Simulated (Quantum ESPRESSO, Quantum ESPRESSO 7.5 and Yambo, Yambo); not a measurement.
## A GW chain in Yambo: FeS2 (Marcasite)

Wanted: ground state, empty states, screening and self-energy for FeS2 (Marcasite).

Calculated with Quantum ESPRESSO 7.5 and Yambo 5.3.0; PBE and many-body steps on it, plane waves.

The database entry behind the starting cell differs from later determinations by our own check (an axis about 0.6 % short against later determinations), so it need not match the best structure at ambient conditions.

## 1. Set-up

Symmetry: Pnnm, No. 58, orthorhombic system. The conventional cell has a = 4.440 Å, b = 5.390 Å, c = 3.370 Å, α = 90.00°, β = 90.00°, γ = 90.00°. Fe has 6 S at 2.21 to 2.24 Å nearest. Nearest to S lie 3 Fe at 2.21 to 2.24 Å and 1 S at 2.25 Å. Farther neighbours and most contacts between anions are not listed.

The cell and positions come from the Crystallography Open Database and are kept as given unless a step says otherwise.

## 2. Ground state

This step: Quantum ESPRESSO 7.5; DFT, PBE, plane waves, norm-conserving pseudopotentials.

The ground-state density comes first.

pw.in

```
&control
  calculation = 'scf'
  prefix = 'x'
  outdir = 'o'
  pseudo_dir = 'pseudo'
/
&system
  ibrav = 0
  nat = 6
  ntyp = 2
  ecutwfc = 82.0
  nbnd = 35
  force_symmorphic = .true.
/
&electrons
  conv_thr = 1e-10
  electron_maxstep = 80
  mixing_beta = 0.5
/
ATOMIC_SPECIES
  Fe 55.845 Fe.upf
  S 32.06 S.upf
CELL_PARAMETERS angstrom
  4.4400000000 0.0000000000 0.0000000000
  0.0000000000 5.3900000000 0.0000000000
  0.0000000000 0.0000000000 3.3700000000
ATOMIC_POSITIONS crystal
  Fe 0.0000000000 0.0000000000 0.0000000000
  Fe 0.5000000000 0.5000000000 0.5000000000
  S 0.2030000000 0.3750000000 0.0000000000
  S 0.2970000000 0.8750000000 0.5000000000
  S 0.7970000000 0.6250000000 0.0000000000
  S 0.7030000000 0.1250000000 0.5000000000
K_POINTS automatic
  6 4 6 0 0 0
```

Started as:

```sh
> OMP_NUM_THREADS=1 mpirun -n 4 pw.x -nk 4 -in pw.in > pw.out
```

Log:

```text
Program PWSCF v.7.5 starts

     This program is part of the open-source Quantum ESPRESSO suite
     for quantum simulation of materials; please cite
         "P. Giannozzi et al., J. Phys.:Condens. Matter 21 395502 (2009);
         "P. Giannozzi et al., J. Phys.:Condens. Matter 29 465901 (2017);
         "P. Giannozzi et al., J. Chem. Phys. 152 154105 (2020);
     in publications or presentations arising from this work. More details at
     Message from routine setup:
     using ibrav=0 with symmetry is DISCOURAGED, use correct ibrav instead

     G-vector sticks info

     bravais-lattice index     =            0
     lattice parameter (alat)  =       8.3904  a.u.
     unit-cell volume          =     544.2497 (a.u.)^3
     number of atoms/cell      =            6
     number of atomic types    =            2
     number of electrons       =        56.00
     number of Kohn-Sham states=           35
     kinetic-energy cutoff     =      82.0000  Ry
     charge density cutoff     =     328.0000  Ry
     scf convergence threshold =      1.0E-10
     mixing beta               =       0.5000
     number of iterations used =            8  plain     mixing
     Exchange-correlation= PBE
                           (   1   4   3   4   0   0   0)

     celldm(1)=   8.390384  celldm(2)=   0.000000  celldm(3)=   0.000000
     celldm(4)=   0.000000  celldm(5)=   0.000000  celldm(6)=   0.000000

     crystal axes: (cart. coord. in units of alat)
               a(1) = (   1.000000   0.000000   0.000000 )
               a(2) = (   0.000000   1.213964   0.000000 )
               a(3) = (   0.000000   0.000000   0.759009 )

     reciprocal axes: (cart. coord. in units 2 pi/alat)
               b(1) = (  1.000000  0.000000  0.000000 )
               b(2) = (  0.000000  0.823748  0.000000 )
               b(3) = (  0.000000  0.000000  1.317507 )
     Pseudo is Norm-conserving + core correction, Zval = 16.0
     Generated using ONCVPSP code by D. R. Hamann
     Using radial grid of 1426 points,  6 beta functions with:
     Pseudo is Norm-conserving + core correction, Zval =  6.0
     Generated using ONCVPSP code by D. R. Hamann
     Using radial grid of 1146 points,  6 beta functions with:
     Fe               16.00    55.84500     Fe( 1.00)
     S                 6.00    32.06000     S ( 1.00)

      4 Sym. Ops., with inversion, found

   Cartesian axes

     site n.     atom                  positions (alat units)
         1        Fe     tau(   1) = (   0.0000000   0.0000000   0.0000000  )
         2        Fe     tau(   2) = (   0.5000000   0.6069820   0.3795045  )
         3        S      tau(   3) = (   0.2030000   0.4552365   0.0000000  )
         4        S      tau(   4) = (   0.2970000   1.0622185   0.3795045  )
         5        S      tau(   5) = (   0.7970000   0.7587275   0.0000000  )
         6        S      tau(   6) = (   0.7030000   0.1517455   0.3795045  )

     number of k points=    56
                       cart. coord. in units 2pi/alat
        k(    1) = (   0.0000000   0.0000000   0.0000000), wk =   0.0138889
        k(    2) = (   0.0000000   0.0000000   0.2195846), wk =   0.0277778
        k(    3) = (   0.0000000   0.0000000   0.4391691), wk =   0.0277778
        k(    4) = (   0.0000000   0.0000000  -0.6587537), wk =   0.0138889
        k(    5) = (   0.0000000   0.2059369   0.0000000), wk =   0.0277778
        k(    6) = (   0.0000000   0.2059369   0.2195846), wk =   0.0555556
        k(    7) = (   0.0000000   0.2059369   0.4391691), wk =   0.0555556
        k(    8) = (   0.0000000   0.2059369  -0.6587537), wk =   0.0277778
        k(    9) = (   0.0000000  -0.4118738   0.0000000), wk =   0.0138889
        k(   10) = (   0.0000000  -0.4118738   0.2195846), wk =   0.0277778
     [... 44 further rows ...]
        k(   55) = (  -0.3333333   0.2059369  -0.4391691), wk =   0.0555556
        k(   56) = (  -0.3333333   0.2059369   0.6587537), wk =   0.0277778

     Dense  grid:    54623 G-vectors     FFT dimensions: (  50,  60,  40)

     Initial potential from superposition of free atoms

     starting charge      55.9991, renormalised to      56.0000
     Starting wfcs are   36 randomized atomic wfcs

     per-process dynamical memory:    92.7 Mb

     Self-consistent Calculation

     iteration #  1     ecut=    82.00 Ry     beta= 0.50

     total energy              =    -589.13709285 Ry
     estimated scf accuracy    <       1.31979214 Ry

     iteration #  2     ecut=    82.00 Ry     beta= 0.50

     total energy              =    -588.75153348 Ry
     estimated scf accuracy    <      11.66530749 Ry

     iteration #  3     ecut=    82.00 Ry     beta= 0.50

     total energy              =    -589.84835774 Ry
     estimated scf accuracy    <       0.04241535 Ry

     iteration #  4     ecut=    82.00 Ry     beta= 0.50

     total energy              =    -589.85637076 Ry
     estimated scf accuracy    <       0.07368421 Ry

     iteration #  5     ecut=    82.00 Ry     beta= 0.50

     total energy              =    -589.85556451 Ry
     estimated scf accuracy    <       0.10319129 Ry

     iteration #  6     ecut=    82.00 Ry     beta= 0.50

     total energy              =    -589.86132441 Ry
     estimated scf accuracy    <       0.00197490 Ry

     iteration #  7     ecut=    82.00 Ry     beta= 0.50

     total energy              =    -589.86166232 Ry
     estimated scf accuracy    <       0.00011516 Ry

     iteration #  8     ecut=    82.00 Ry     beta= 0.50

     total energy              =    -589.86168584 Ry
     estimated scf accuracy    <       0.00000591 Ry

     iteration #  9     ecut=    82.00 Ry     beta= 0.50

     total energy              =    -589.86168743 Ry
     estimated scf accuracy    <       0.00000075 Ry

     iteration # 10     ecut=    82.00 Ry     beta= 0.50

     total energy              =    -589.86168756 Ry
     estimated scf accuracy    <       0.00000003 Ry

     iteration # 11     ecut=    82.00 Ry     beta= 0.50

     total energy              =    -589.86168757 Ry
     estimated scf accuracy    <          3.2E-09 Ry

     iteration # 12     ecut=    82.00 Ry     beta= 0.50

     total energy              =    -589.86168757 Ry
     estimated scf accuracy    <          6.6E-10 Ry

     iteration # 13     ecut=    82.00 Ry     beta= 0.50

     End of self-consistent calculation

          k = 0.0000 0.0000 0.0000 (  6807 PWs)   bands (ev):

   -73.9048 -73.9046 -40.0984 -40.0975 -39.9713 -39.9712 -39.9165 -39.9156
    -4.1002  -1.6923   0.1407   0.8723   5.0422   6.5173   7.1523   7.7332
     8.5072   8.6394   8.9661   9.1154   9.2920  11.2935  11.3015  11.5892
    11.7616  11.9439  11.9811  12.2306  13.8886  14.1525  15.4082  15.8072
    16.0837  16.4883  18.0455

          k = 0.0000 0.0000 0.2196 (  6801 PWs)   bands (ev):

   -73.9047 -73.9045 -40.0981 -40.0973 -39.9710 -39.9708 -39.9194 -39.9186
    -3.8553  -1.6707   0.2575   0.8970   5.3193   6.5318   7.2036   7.3630
     7.7483   8.4453   8.8085   9.1899   9.6725   9.8278  11.2434  11.6722
    11.7281  11.8364  12.4893  12.5613  14.2018  14.2370  14.9393  15.4619
    15.5975  15.9055  19.0730

          k = 0.0000 0.0000 0.4392 (  6804 PWs)   bands (ev):

   -73.9044 -73.9043 -40.0976 -40.0971 -39.9703 -39.9701 -39.9252 -39.9247
    -3.1918  -1.7943   0.5387   0.9150   5.6726   6.4218   6.7699   7.0382
     7.6602   8.0641   8.1075   8.7090   9.1917  10.3112  11.1920  11.2389
    11.6788  11.8421  12.5269  12.6717  14.0429  14.3544  14.4557  14.8270
    14.9047  15.3971  18.1933

          k = 0.0000 0.0000-0.6588 (  6846 PWs)   bands (ev):

     [... further k-points ...]

     highest occupied, lowest unoccupied level (ev):    12.7309   13.5674

!    total energy              =    -589.86168757 Ry
     estimated scf accuracy    <          1.1E-11 Ry

     The total energy is the sum of the following terms:
     one-electron contribution =    -314.97210244 Ry
     hartree contribution      =     187.86336581 Ry
     xc contribution           =     -96.79269694 Ry
     ewald contribution        =    -365.96025400 Ry

     convergence has been achieved in  13 iterations

     XML data file, charge density, pseudopotentials, collected wavefunctions

=------------------------------------------------------------------------------=
   JOB DONE.
=------------------------------------------------------------------------------=
```

Wall time 74 s (4 MPI ranks of Arm Neoverse V1, shared host); peak memory 0.57 GiB.

Numbers from this step:

```
total energy               : -8025.4771 eV
gap                        : 0.8366 eV
k of the valence top       : 0.3333, 0, 0.1667
k of the conduction bottom : 0, -0.5, -0.5
least direct gap           : 1.128 eV
```

The gap is indirect, with the least direct gap 0.29 eV higher.

## 3. Bands along the symmetry lines

The cheap functional maps the bands first; the places of the edges decide which points the dearer methods must see.

pw.in

```
&control
  calculation = 'bands'
  prefix = 'x'
  outdir = 'o'
  pseudo_dir = 'pseudo'
/
&system
  ibrav = 0
  nat = 6
  ntyp = 2
  ecutwfc = 82.0
  nbnd = 34
  force_symmorphic = .true.
/
&electrons
  conv_thr = 1e-9
  electron_maxstep = 80
  diago_full_acc = .true.
  diago_thr_init = 5e-6
/
ATOMIC_SPECIES
  Fe 55.845 Fe.upf
  S 32.06 S.upf
CELL_PARAMETERS angstrom
  4.4400000000 0.0000000000 0.0000000000
  0.0000000000 5.3900000000 0.0000000000
  0.0000000000 0.0000000000 3.3700000000
ATOMIC_POSITIONS crystal
  Fe 0.0000000000 0.0000000000 0.0000000000
  Fe 0.5000000000 0.5000000000 0.5000000000
  S 0.2030000000 0.3750000000 0.0000000000
  S 0.2970000000 0.8750000000 0.5000000000
  S 0.7970000000 0.6250000000 0.0000000000
  S 0.7030000000 0.1250000000 0.5000000000
K_POINTS crystal
  100
  0.00000000 0.00000000 0.00000000 1
  0.06250000 0.00000000 0.00000000 1
  0.12500000 0.00000000 0.00000000 1
  0.18750000 0.00000000 0.00000000 1
  0.25000000 0.00000000 0.00000000 1
  0.31250000 0.00000000 0.00000000 1
  0.37500000 0.00000000 0.00000000 1
  0.43750000 0.00000000 0.00000000 1
  0.50000000 0.00000000 0.00000000 1
  0.50000000 0.06250000 0.00000000 1
  0.50000000 0.12500000 0.00000000 1
  0.50000000 0.18750000 0.00000000 1
  0.50000000 0.25000000 0.00000000 1
  0.50000000 0.31250000 0.00000000 1
  0.50000000 0.37500000 0.00000000 1
  0.50000000 0.43750000 0.00000000 1
  0.50000000 0.50000000 0.00000000 1
  0.43750000 0.50000000 0.00000000 1
  0.37500000 0.50000000 0.00000000 1
  0.31250000 0.50000000 0.00000000 1
  0.25000000 0.50000000 0.00000000 1
  0.18750000 0.50000000 0.00000000 1
  0.12500000 0.50000000 0.00000000 1
  0.06250000 0.50000000 0.00000000 1
  0.00000000 0.50000000 0.00000000 1
  0.00000000 0.43750000 0.00000000 1
  0.00000000 0.37500000 0.00000000 1
  0.00000000 0.31250000 0.00000000 1
  0.00000000 0.25000000 0.00000000 1
  0.00000000 0.18750000 0.00000000 1
  0.00000000 0.12500000 0.00000000 1
  0.00000000 0.06250000 0.00000000 1
  0.00000000 0.00000000 0.00000000 1
  0.00000000 0.00000000 0.06250000 1
  0.00000000 0.00000000 0.12500000 1
  0.00000000 0.00000000 0.18750000 1
  0.00000000 0.00000000 0.25000000 1
  0.00000000 0.00000000 0.31250000 1
  0.00000000 0.00000000 0.37500000 1
  0.00000000 0.00000000 0.43750000 1
  0.00000000 0.00000000 0.50000000 1
  0.06250000 0.00000000 0.50000000 1
  0.12500000 0.00000000 0.50000000 1
  0.18750000 0.00000000 0.50000000 1
  0.25000000 0.00000000 0.50000000 1
  0.31250000 0.00000000 0.50000000 1
  0.37500000 0.00000000 0.50000000 1
  0.43750000 0.00000000 0.50000000 1
  0.50000000 0.00000000 0.50000000 1
  0.50000000 0.06250000 0.50000000 1
  0.50000000 0.12500000 0.50000000 1
  0.50000000 0.18750000 0.50000000 1
  0.50000000 0.25000000 0.50000000 1
  0.50000000 0.31250000 0.50000000 1
  0.50000000 0.37500000 0.50000000 1
  0.50000000 0.43750000 0.50000000 1
  0.50000000 0.50000000 0.50000000 1
  0.43750000 0.50000000 0.50000000 1
  0.37500000 0.50000000 0.50000000 1
  0.31250000 0.50000000 0.50000000 1
  0.25000000 0.50000000 0.50000000 1
  0.18750000 0.50000000 0.50000000 1
  0.12500000 0.50000000 0.50000000 1
  0.06250000 0.50000000 0.50000000 1
  0.00000000 0.50000000 0.50000000 1
  0.00000000 0.43750000 0.50000000 1
  0.00000000 0.37500000 0.50000000 1
  0.00000000 0.31250000 0.50000000 1
  0.00000000 0.25000000 0.50000000 1
  0.00000000 0.18750000 0.50000000 1
  0.00000000 0.12500000 0.50000000 1
  0.00000000 0.06250000 0.50000000 1
  0.00000000 0.00000000 0.50000000 1
  0.50000000 0.00000000 0.00000000 1
  0.50000000 0.00000000 0.06250000 1
  0.50000000 0.00000000 0.12500000 1
  0.50000000 0.00000000 0.18750000 1
  0.50000000 0.00000000 0.25000000 1
  0.50000000 0.00000000 0.31250000 1
  0.50000000 0.00000000 0.37500000 1
  0.50000000 0.00000000 0.43750000 1
  0.50000000 0.00000000 0.50000000 1
  0.00000000 0.50000000 0.00000000 1
  0.00000000 0.50000000 0.06250000 1
  0.00000000 0.50000000 0.12500000 1
  0.00000000 0.50000000 0.18750000 1
  0.00000000 0.50000000 0.25000000 1
  0.00000000 0.50000000 0.31250000 1
  0.00000000 0.50000000 0.37500000 1
  0.00000000 0.50000000 0.43750000 1
  0.00000000 0.50000000 0.50000000 1
  0.50000000 0.50000000 0.00000000 1
  0.50000000 0.50000000 0.06250000 1
  0.50000000 0.50000000 0.12500000 1
  0.50000000 0.50000000 0.18750000 1
  0.50000000 0.50000000 0.25000000 1
  0.50000000 0.50000000 0.31250000 1
  0.50000000 0.50000000 0.37500000 1
  0.50000000 0.50000000 0.43750000 1
  0.50000000 0.50000000 0.50000000 1
```

Log:

```text
[banner, memory and clock lines left out]
Program PWSCF v.7.5 starts

     Atomic positions and unit cell read from directory:
     o/x.save/

     Message from routine setup:
     using ibrav=0 with symmetry is DISCOURAGED, use correct ibrav instead

     G-vector sticks info

     bravais-lattice index     =            0
     lattice parameter (alat)  =       8.3904  a.u.
     unit-cell volume          =     544.2497 (a.u.)^3
     number of atoms/cell      =            6
     number of atomic types    =            2
     number of electrons       =        56.00
     number of Kohn-Sham states=           34
     kinetic-energy cutoff     =      82.0000  Ry
     charge density cutoff     =     328.0000  Ry
     Exchange-correlation= PBE
                           (   1   4   3   4   0   0   0)

     celldm(1)=   8.390384  celldm(2)=   0.000000  celldm(3)=   0.000000
     celldm(4)=   0.000000  celldm(5)=   0.000000  celldm(6)=   0.000000

     crystal axes: (cart. coord. in units of alat)
               a(1) = (   1.000000   0.000000   0.000000 )
               a(2) = (   0.000000   1.213964   0.000000 )
               a(3) = (   0.000000   0.000000   0.759009 )

     reciprocal axes: (cart. coord. in units 2 pi/alat)
               b(1) = (  1.000000  0.000000  0.000000 )
               b(2) = (  0.000000  0.823748  0.000000 )
               b(3) = (  0.000000  0.000000  1.317507 )
     Pseudo is Norm-conserving + core correction, Zval = 16.0
     Generated using ONCVPSP code by D. R. Hamann
     Using radial grid of 1426 points,  6 beta functions with:
     Pseudo is Norm-conserving + core correction, Zval =  6.0
     Generated using ONCVPSP code by D. R. Hamann
     Using radial grid of 1146 points,  6 beta functions with:
     Fe               16.00    55.84500     Fe( 1.00)
     S                 6.00    32.06000     S ( 1.00)

      4 Sym. Ops., with inversion, found

   Cartesian axes

     site n.     atom                  positions (alat units)
         1        Fe     tau(   1) = (   0.0000000   0.0000000   0.0000000  )
         2        Fe     tau(   2) = (   0.5000000   0.6069820   0.3795045  )
         3        S      tau(   3) = (   0.2030000   0.4552365   0.0000000  )
         4        S      tau(   4) = (   0.2970000   1.0622185   0.3795045  )
         5        S      tau(   5) = (   0.7970000   0.7587275   0.0000000  )
         6        S      tau(   6) = (   0.7030000   0.1517455   0.3795045  )

     number of k points=   100

     Number of k-points >= 100: set verbosity='high' to print them.

     Dense  grid:    54623 G-vectors     FFT dimensions: (  50,  60,  40)

     The potential is recalculated from file :
     o/x.save/charge-density

     Starting wfcs are   36 randomized atomic wfcs

     Band Structure Calculation

     End of band structure calculation

     Number of k-points >= 100: set verbosity='high' to print the bands.

     XML data file, pseudopotentials, collected wavefunctions
```

The job ended after 31 s (4 MPI ranks; peak memory 0.34 GiB; 2 min of CPU time).

Numbers from this step:

* gap: 0.7870 eV
* k of the valence top: 0.4375, 0, 0
* k of the conduction bottom: 0, 0.5, 0.5
* least direct gap: 1.118 eV

The gap is 0.787 eV, −0.050 eV from the run before at this level.

Electronic bands along the path, in eV, zero at the top of the highest filled band:

| point | band 25 | band 26 | band 27 | band 28 | band 29 | band 30 | band 31 | band 32 |
| --- | --- | --- | --- | --- | --- | --- | --- | --- |
| Γ | -1.02 | -0.84 | -0.80 | -0.55 | 1.11 | 1.37 | 2.63 | 3.03 |
| halfway | -0.90 | -0.79 | -0.79 | -0.37 | 1.55 | 1.65 | 1.96 | 2.18 |
| X | -0.73 | -0.73 | -0.14 | -0.14 | 1.73 | 1.73 | 1.81 | 1.81 |
| halfway | -0.87 | -0.87 | -0.48 | -0.48 | 1.70 | 1.70 | 1.84 | 1.84 |
| S | -1.20 | -1.20 | -0.97 | -0.97 | 1.33 | 1.33 | 1.92 | 1.92 |
| halfway | -0.89 | -0.89 | -0.51 | -0.51 | 1.40 | 1.40 | 2.34 | 2.34 |
| Y | -0.89 | -0.89 | -0.36 | -0.36 | 1.08 | 1.08 | 2.39 | 2.39 |
| halfway | -1.01 | -0.78 | -0.64 | -0.54 | 1.04 | 1.21 | 2.59 | 2.75 |
| Γ | -1.02 | -0.84 | -0.80 | -0.55 | 1.11 | 1.37 | 2.63 | 3.03 |
| halfway | -1.04 | -1.00 | -0.19 | -0.07 | 1.53 | 1.57 | 1.60 | 2.42 |
| Z | -0.96 | -0.96 | -0.41 | -0.41 | 1.42 | 1.42 | 1.63 | 1.63 |
| halfway | -0.89 | -0.89 | -0.37 | -0.37 | 1.25 | 1.25 | 1.74 | 1.74 |
| U | -0.83 | -0.83 | -0.35 | -0.35 | 1.46 | 1.46 | 1.82 | 1.82 |
| halfway | -0.95 | -0.95 | -0.35 | -0.35 | 1.51 | 1.51 | 1.73 | 1.73 |
| R | -0.67 | -0.67 | -0.37 | -0.37 | 1.53 | 1.53 | 2.04 | 2.04 |
| halfway | -1.14 | -1.14 | -0.38 | -0.38 | 1.15 | 1.15 | 2.21 | 2.21 |
| T | -1.50 | -1.50 | -0.38 | -0.38 | 0.79 | 0.79 | 2.17 | 2.17 |
| halfway | -1.05 | -1.05 | -0.40 | -0.40 | 1.04 | 1.04 | 2.01 | 2.01 |
| Z | -0.96 | -0.96 | -0.41 | -0.41 | 1.42 | 1.42 | 1.63 | 1.63 |
| jump to X | -0.73 | -0.73 | -0.14 | -0.14 | 1.73 | 1.73 | 1.81 | 1.81 |
| halfway | -0.94 | -0.94 | -0.27 | -0.27 | 1.01 | 1.01 | 2.14 | 2.14 |
| U | -0.83 | -0.83 | -0.35 | -0.35 | 1.46 | 1.46 | 1.82 | 1.82 |
| jump to Y | -0.89 | -0.89 | -0.36 | -0.36 | 1.08 | 1.08 | 2.39 | 2.39 |
| halfway | -0.99 | -0.99 | -0.05 | -0.05 | 1.30 | 1.30 | 1.89 | 1.89 |
| T | -1.50 | -1.50 | -0.38 | -0.38 | 0.79 | 0.79 | 2.17 | 2.17 |
| jump to S | -1.20 | -1.20 | -0.97 | -0.97 | 1.33 | 1.33 | 1.92 | 1.92 |

(Continued in part 2 of 3.)

[Paths, hosts, dates, memory and timing lines, banners, echoed tables and standing remarks are left out of the program output.]

[Logs are printed without paths, hosts, clocks, repeated set-up lines and the standing remarks that a program may print on its own settings, such as how far it seeks lower states.]

[Runs of the session that timed out or met a known fault of the program may be left out.]

[Hosts, paths, dates, database ids (printed as entryN), source tags and the programs' standing remarks are cut or masked in the printed files.]
